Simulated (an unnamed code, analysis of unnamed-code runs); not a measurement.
# Charge state +1 of V_S (site 2) in SrAl2S4 (Cccm), part 2 of 2

Wanted: the geometry of V_S (site 2) at charge +1 in SrAl2S4 (Cccm), and the states that it brings. We take a cell of 126 host atoms with 1 S taken out.

unnamed code; plane-wave PAW DFT, PBEsol; relaxation and single points of a defect supercell at fixed charge in a uniform background.

So far: The starting structure; Relaxation, PBEsol.

## 3. Single point

Level of this step: plane-wave PAW DFT, PBEsol; single point of a charged defect supercell on the structure relaxed with PBEsol (unnamed code).

This run also reports how far each state near the gap is spread, and the spin density at the nuclei.

qp1_M1.point/input.yaml

```yaml
crystal:
  checkpoint: "../qp1_M1.relax_smeared.run"
  host: checkpoint
total_charge: 1
basis:
  ecutwfc: 420
  xc_grid: 2
hamiltonian:
  xc: pbesol
kpoints:
  mp_grid: { grid: [1, 1, 1] }
magnetization:
  spin_polarized: true
  initial_magnetization: 1
  spin_locking: { lock_magnetization: hard }
scf:
  occupations: { method: fermi_dirac, width: 0.01 }
  max_iter: 60
output:
  forces: true
  eigenvalues: true
  charged_corrections:
    epsilon: [5.15, 4.65, 4.64]
    static_epsilon: [9.32, 8.46, 7.92]
    defect_position: [0.333333, 0.5, 0.834862]
  eigenstates: { localisation: true }
  populations: true
  efg: {}
  band_densities: [{ bands: [v1, v1] }, { bands: [c1, c1] }]
  write_density: true
  write_potential: true
  volumetric_format: npy
  elf: true
checkpoint:
  read: "../qp1_M1.relax_smeared.run"
  write: "../qp1_M1.point.run"
  compress: false
  write_wavefunctions: false
  write_every: 100000
```

Launch:

```console
$ dft run input.yaml --threads 4 --pin off --max-ram 15073MiB --backend cpu --events-out ev --progress --plain --runs-dir out
```

Numbers of over 12 decimals in the logs are rounded to 6 here.

Output:

```text
[...]
crystal.checkpoint: the structure is that of <dir>, a `relax` run, at its step 5: its result, under pbesol at a charge of 1 e; 125 atoms read, 0 with a starting moment; crystal.structure_sha256 for this input is
Sr: output.efg is read without spin–orbit coupling, which moves field gradients at and beside such atoms by some per cent and up to a factor of two; PAW files take it under magnetization.noncollinear and magnetization.spin_orbit
[...]
Crystal: 125 atoms, lattice volume = 2874.853 Å³
Basis set: ecut = 420 eV, 56257 PW (Γ), exchange–correlation on 240×240×144 points (8 copies of the dense FFT grid, shifted against one another)
Bands: 482, of which v1, the nominal top of the filled ones, is band 357 counted from 1 (356 counted from 0)
Symmetry: 1 space group operations
[...]
k-points: 1
[...]
Stability of the state it starts from, as read at its close in the collinear treatment: not read negative (Ritz values of 1 − χ₀K, real part plus size of imaginary part, from 1.1 to 1.6, by its mixing steps under no symmetry); [...]
Starting moments: Σ|m| = 1 μB on 125 of 125 sites; this step starts from the density that it was given
[...]
SCF iter   1: F=—  HF=-144757.753073 eV  |F-HF|=—  |Δ(HF+E_count)|=         —  Δρ=5.11e-7 (↑5.11e-7 ↓5.06e-7)  dr2=7.85e-8  dr2_m=9.79e-11  M=1.000 μB ∫|m|=1.045 μB  β_m=0.30  ethr=3.48e-11  ⟨swp⟩=4.0  Hψ=2319  notcnv=0
[...]
SCF iter   2: F=-144757.753073 eV  HF=-144757.753073 eV  |F-HF|=2.37e-8  |Δ(HF+E_count)|=   7.28e-9  Δρ=3.35e-7 (↑3.35e-7 ↓3.29e-7)  dr2=2.98e-8  dr2_m=5.43e-11  M=1.000 μB ∫|m|=1.045 μB  ethr=1.10e-11  ⟨swp⟩=7.5  Hψ=4855  notcnv=0
SCF 1 converged in 2 iterations: F = -144757.753073 eV  dr2 = 2.98e-8
[...]
SCF converged after 2 iterations
[...]
Magnetization: 1.0000 μB (357.0000 up, 356.0000 down)
Absolute magnetization: 1.0479 μB (∫|ρ↑−ρ↓|, with the PAW one-centre terms)
[...]
Per-site moments (μB) at R_I (Å): [(0.000701935, 1.264094), (5.034627871696048e-6, 1.258091), (-1.4627564309919494e-5, 0.927779), [... 122 left out ...]
Free energy (F): -144757.753073 eV
[...]
Internal energy: -144757.753073 eV  (E = F + TS)
E sigma→0 (E₀):  -144757.753073 eV
Fermi energy:    5.551217 (↑ 6.305900, ↓ 5.196733) eV
[...]
--- Forces (eV/Å), atoms counted from 1 ---
  atom   1  Sr     0.00066515    -0.00247578     0.00058596
  atom   2  Sr    -0.00253878    -0.00344946     0.00030474
  [... 13 atoms left out ...]
  atom  16  Sr    -0.00068335     0.00157494     0.00400107
  atom  17  Al     0.00031995     0.00289700    -0.00096734
  [... 1 atom left out ...]
  atom  19  Al    -0.00501751     0.00409902    -0.00590961
  [... 1 atom left out ...]
  atom  21  S      0.00186335     0.00057315     0.00228524
  [... 5 atoms left out ...]
  atom  27  S      0.00309498     0.00002965     0.00043737
  [... 30 atoms left out ...]
  atom  58  Sr     0.00079323    -0.00068038     0.00304628
  [... 1 atom left out ...]
  atom  60  Al     0.00049875     0.00004657    -0.00270733
  [... 3 atoms left out ...]
  atom  64  S     -0.00025377    -0.00279116     0.00129061
  [... 3 atoms left out ...]
  atom  68  S     -0.00072116    -0.00175186    -0.00358818
  [... 13 atoms left out ...]
  atom  82  S     -0.00127552    -0.00259865    -0.00206497
  [... 43 atoms left out ...]
  max |Σ_I F_I| component: 2.12e-5 eV/Å
--- PAW observables at the nuclei: V_zz in 10²¹ V/m², potentials from the cell's mean, atoms counted from 1 ---
  [... 30 lines on atoms farther from the defect left out ...]
  atom  16  Sr V_zz =    +4.833670   η = 0.7375   by run symmetry: allowed
            electrostatic potential = -5505.953707 V   contact ρ = 400380.746739 e/Å³   contact ρ_s (e/Å³): all electrons +0.029809, valence +0.029914
  atom  17  Al V_zz =    +3.788394   η = 0.4853   by run symmetry: allowed
[...]
atom  19  Al V_zz =    -1.140256   η = 0.5690   by run symmetry: allowed
[...]
atom  21  S  V_zz =    -5.712887   η = 0.8998   by run symmetry: allowed
[...]
atom  27  S  V_zz =    -4.953707   η = 0.7337   by run symmetry: allowed
[...]
atom  58  Sr V_zz =    +4.835269   η = 0.7387   by run symmetry: allowed
[...]
atom  60  Al V_zz =    +3.793701   η = 0.4850   by run symmetry: allowed
[...]
atom  64  S  V_zz =    -5.712764   η = 0.8994   by run symmetry: allowed
[...]
atom  68  S  V_zz =    -7.088651   η = 0.3827   by run symmetry: allowed
[...]
atom  82  S  V_zz =    -4.956349   η = 0.7327   by run symmetry: allowed
[...]
F Makov-Payne    = n/a  (the rows are of the electrons' constant alone; dft place-levels tells what screens the charge)
[...]
--- Band table (eV) ---
[...]
--- Löwdin populations: 125 sites ---
  site symbol       q [e]    m [muB]
     0     Sr      8.3168     0.0014
     1     Sr      8.3162    -0.0001
  [... 13 atoms left out ...]
    15     Sr      8.3143     0.0070
    16     Al      2.5566     0.3164
  [... 1 atom left out ...]
    18     Al      2.4470     0.0034
  [... 1 atom left out ...]
    20      S      6.5375     0.0296
  [... 5 atoms left out ...]
    26      S      6.5798     0.0015
  [... 30 atoms left out ...]
    57     Sr      8.3143     0.0070
  [... 1 atom left out ...]
    59     Al      2.5564     0.3159
  [... 3 atoms left out ...]
    63      S      6.5377     0.0296
  [... 3 atoms left out ...]
    67      S      6.4867     0.1448
  [... 13 atoms left out ...]
    81      S      6.5797     0.0015
  [... 43 atoms left out ...]
  spilling = 0.012347 (of n_electrons = 713.000000)
--- Band densities, each state counted as filled ---
  window                                       electrons  max residual (eV)  cut levels
  bands: [v1, v1]                    1.000000 + 1.000000             6.0e-5           0
  bands: [c1, c1]                    1.000000 + 1.000000             3.1e-5           0
```

The job ended after 89 s (4 threads of Arm Neoverse V1, shared host; peak memory 6.4 GiB; 5.8 min of CPU time).

From eigenstates.tsv, first k-point; energies on the run's zero. The participation number counts the atoms that a state is spread over, of 125; bands count from 0.

```csv
spin,band,energy (eV),occupation,participation,largest share on,share
down,350,4.171,1.00,44.5,S93,0.05
down,351,4.271,1.00,19.4,S96,0.09
down,352,4.317,1.00,38.6,S90,0.05
down,353,4.362,1.00,54.0,S13,0.03
down,354,4.373,1.00,43.8,S93,0.03
down,355,4.379,1.00,56.6,S55,0.03
down,356,6.009,0.00,6.3,Al17,0.26
down,357,7.980,0.00,9.4,Al17,0.21
down,358,8.213,0.00,88.7,Sr57,0.03
down,359,8.301,0.00,101.6,Sr58,0.02
down,360,8.312,0.00,88.8,Sr16,0.02
up,351,4.268,1.00,19.3,S96,0.09
up,352,4.314,1.00,38.3,S90,0.05
up,353,4.362,1.00,54.0,S13,0.03
up,354,4.373,1.00,43.8,S93,0.03
up,355,4.379,1.00,56.6,S55,0.03
up,356,5.094,1.00,6.6,Al17,0.24
up,357,7.518,0.00,6.8,Al17,0.26
up,358,8.207,0.00,87.9,Sr57,0.03
up,359,8.256,0.00,38.2,Al17,0.09
up,360,8.288,0.00,97.8,Sr58,0.03
up,361,8.309,0.00,89.9,Sr43,0.03
```

Under PBEsol at the zone centre alone, the highest filled state is spin up, spread over 7 of 125 atoms, and the lowest empty one, 0.92 eV above it, is spin down, spread over 6 of 125 atoms.

Löwdin populations of the atoms near the centre, and their excess over far atoms of the same element, which can also hold differences between inequivalent host sites (the log counts sites from 0):

```csv
atom,distance from the centre (Å),electrons,excess
Al17,2.38,2.557,0.112
Al60,2.39,2.556,0.112
Sr16,3.27,8.314,-0.002
Sr58,3.27,8.314,-0.002
S27,3.40,6.580,0.011
S82,3.40,6.580,0.011
S68,3.56,6.487,-0.082
S21,3.68,6.538,-0.031
```

The largest moments in the atoms' spheres: S68 0.09, Al17 0.05, Al60 0.05, S21 0.02, S64 0.02, S8 0.01 μB.

Isotropic hyperfine couplings from the contact spin densities (Fermi contact term with core polarisation, no dipolar part), the largest:

```csv
atom,isotope,distance from the centre (Å),contact spin density (e/Å³),A (MHz)
Al17,27Al,2.38,0.990,171.0
Al60,27Al,2.39,0.987,170.5
S68,33S,3.56,0.212,10.8
Al74,27Al,5.62,0.0483,8.3
Al6,27Al,5.62,0.0481,8.3
Al62,27Al,3.77,0.0347,6.0
Al19,27Al,3.77,0.0347,6.0
S8,33S,3.87,0.0695,3.5
S76,33S,3.87,0.0692,3.5
S22,33S,3.84,0.0674,3.4
```

Spin density in the ac plane at fractional y = 0.500, through the centre, with atoms of Sr and S within 0.45 Å of it.

Ten even steps from '0' (-0.001 e/Å³) to '9' (0.076 e/Å³), each cell a mean:
```
00000000000147996310000000000000000000000000
00000000000247997410000000000000000000000000
00000000000135665310000000000000000000000000
00000000000123333210000000000000000000000000
00000000000011111100000000000000000000000000
00000000000000000000000000000000000000000000
00000000000000000000000000000000000000000000
00000000000000000000000000000000000000000000
00000000000000000000000000000000000000000000
00000000000000000000000000000000000000000000
00000000000000000000000000000000000000000000
00000000000000000000000000000000000000000000
00000000000000000000000000000000000000000000
00000000000000000000000000000000000000000000
00000000000000000000000000000000000000000000
00000000000000000000000000000000000000000000
00000000000001221000000000000000000000000000
00000000000013763000000000000000000000000000
00000000000002772000000000000000000000000000
00000000000000000000000000000000000000000000
00000000000004773000000000000000000000000000
00000000000001331000000000000000000000000000
00000000000000000000000000000000000000000000
00000000000013443100000000000000000000000000
```
Columns run along a (17.9 Å), rows up along c (10.4 Å). Atoms in or near the plane, at fractional coordinates: Sr at (0.16, 0.25), Sr at (0.16, 0.75), S at (0.00, 0.16), S at (0.00, 0.84), Sr at (0.50, 0.25), Sr at (0.51, 0.75), S at (0.33, 0.18), Sr at (0.83, 0.25), Sr at (0.83, 0.75), S at (0.67, 0.16), S at (0.67, 0.84).

Valence density in the ac plane at fractional y = 0.500, through the centre, with atoms of Sr and S within 0.45 Å of it. It is the smooth field of the valence electrons, not physical close to the nuclei.

Ten even steps from '0' (0.0 e/Å³) to '9' (2.5 e/Å³), each cell a mean:
```
10000000000000000000000000000100000000000000
21000000000000000000000000012221000000000012
33100000000000000000000000023332000000000124
14200012100000000000012100023133100122100132
34200378510000000000168720024343101588410133
32101698930000000000397951012321002888710013
10001699820000000000398950000100002799610000
00000256410000000000146520000000000355200000
00000011000000000000001100000000000011000000
00010000001100000011000001000000010000001000
00122100012221001222100012210001221000012210
01233100013321001333100023321012332100123310
01233100012321001232100023321001332100123210
00111100001110000111000011110001111000011100
00000000000000000000000000000000000000000000
00000023200000000000023200000000000122100000
00000379720000000000389720000000001588410000
11000597940001221001596940001110002888710001
43100499930013343100499930023432002799610024
14200145310024124100145310133133100355200133
24200000000013333100000000023233100010000133
32100000000002321000000000013331000000000023
11000000000000110000000000001110000000000001
00000000000000000000000000000000000000000000
```
Columns run along a (17.9 Å), rows up along c (10.4 Å). Atoms in or near the plane, at fractional coordinates: Sr at (0.16, 0.25), Sr at (0.16, 0.75), S at (0.00, 0.16), S at (0.00, 0.84), Sr at (0.50, 0.25), Sr at (0.51, 0.75), S at (0.33, 0.18), Sr at (0.83, 0.25), Sr at (0.83, 0.75), S at (0.67, 0.16), S at (0.67, 0.84).

Electrostatic potential energy in the ac plane at fractional y = 0.500, through the centre, with atoms of Sr and S within 0.45 Å of it. With pseudopotentials it is smooth inside the atoms' cores, unlike the true potential.

Values in eV, 13 rows by 16 columns, each cell a mean:
```
  4   8   9   9   7   6   7   9   9   8   4   6   9   9   9   5
-17   7   3   6   8   9   8   5   3   6 -21  -7   6   2   7 -12
-17   0 -51  -9   8   9   7 -18 -45   3 -21  -8  -7 -55  -1 -13
  6  -2 -73 -17   8   9   7 -29 -65   3   6   7 -12 -72  -3   7
  9   6  -7   3   8   9   8   1  -6   7   9   9   4  -5   6   9
  6   3   7   4   3   7   2   5   7   3   7   5   4   8   3   6
  4  -8   7   0  -3   5  -6   3   6  -8   5   0  -4   8  -6   2
  7   5   6   6   7   8   6   6   6   5   8   7   5   7   5   7
  9   5 -20  -2   9   9   8  -7 -16   7   9   9   2 -17   4   9
  2   0 -74 -27   5  -7   5 -41 -63   4   0   5 -15 -79  -5   4
-20   4 -31  -7  -4 -29   1 -14 -26   4 -25 -10  -3 -38   2 -15
-12   8   5   7   3 -15   6   6   6   7 -16  -2   7   5   8  -7
  5   8   9   9   6   5   7   9   9   8   5   6   9   9   9   6
```
Columns run along a (17.9 Å; values clipped at the 3rd and 97th percentile), rows up along c (10.4 Å). Atoms in or near the plane, at fractional coordinates: Sr at (0.16, 0.25), Sr at (0.16, 0.75), S at (0.00, 0.16), S at (0.00, 0.84), Sr at (0.50, 0.25), Sr at (0.51, 0.75), S at (0.33, 0.18), Sr at (0.83, 0.25), Sr at (0.83, 0.75), S at (0.67, 0.16), S at (0.67, 0.84).

From the caveats of place-levels on the PBEsol run of this state at the zone centre alone, each cut to its opening words:

- charge +1 (1 μB): its only k-point is the zone centre, where a defect's energies can be off by tenths of an eV or more

## 4. Outcome

```json
{
  "charge": "+1",
  "total moment": "1.00 μB, locked in the input",
  "energy gained in the first finished relaxation of this state as set up": "3.38 eV, from the randomly displaced start",
  "largest displacement from the ideal sites": "0.17 Å",
  "atoms nearest to the centre": "Al 2.38, Al 2.39, Sr 3.27, Sr 3.27, S 3.40, S 3.40 Å",
  "highest filled state at the first k-point": "spin up, spread over 7 of 125 atoms",
  "lowest empty state at the first k-point": "0.92 eV above it, spin down, spread over 6 of 125 atoms",
  "largest contact hyperfine coupling": "171 MHz (27Al, Al17)"
}
```

What this shows: At charge +1 the cell relaxes by 3.38 eV from its start (a figure that depends in part on that start) in its first finished relaxation; after the last one (PBEsol) atoms stand up to 0.17 Å from the ideal sites; at the first k-point the highest filled state is spread over 7 of 125 atoms and the lowest empty one lies 0.92 eV above it. place-levels (PBEsol) holds charge +1 at 1 μB. The energy fell by 3.376 eV from the randomly displaced start; against the sites as typed, Sr58 ends farthest off, by 0.17 Å, once the mean shift is taken out. Against a neutral run at the same places, place-levels reads the difference in charge as narrow (1.33 Å where it is widest against the cell, wide from 2.67 Å); the carrier so read can be that of either run. What this leaves open: sampling at the zone centre alone can move energies of charged and open-shell states by tenths of an eV or more in cells of this size; PBEsol makes the gap too small and tends to spread out bound carriers.

[Logs are printed without paths, hosts, clocks, repeated set-up lines and the standing remarks that a program may print on its own settings, such as how far it seeks lower states.]

[Hosts, paths, dates, database ids (printed as entryN), source tags and the programs' standing remarks are cut or masked in the printed files.]

[A defect's name tells the site on which it was built; relaxed atoms can leave that site.]

[For some hosts the program warned that the k-mesh of the response run may be too coarse for force constants and the static dielectric constant; such warnings are not shown here.]
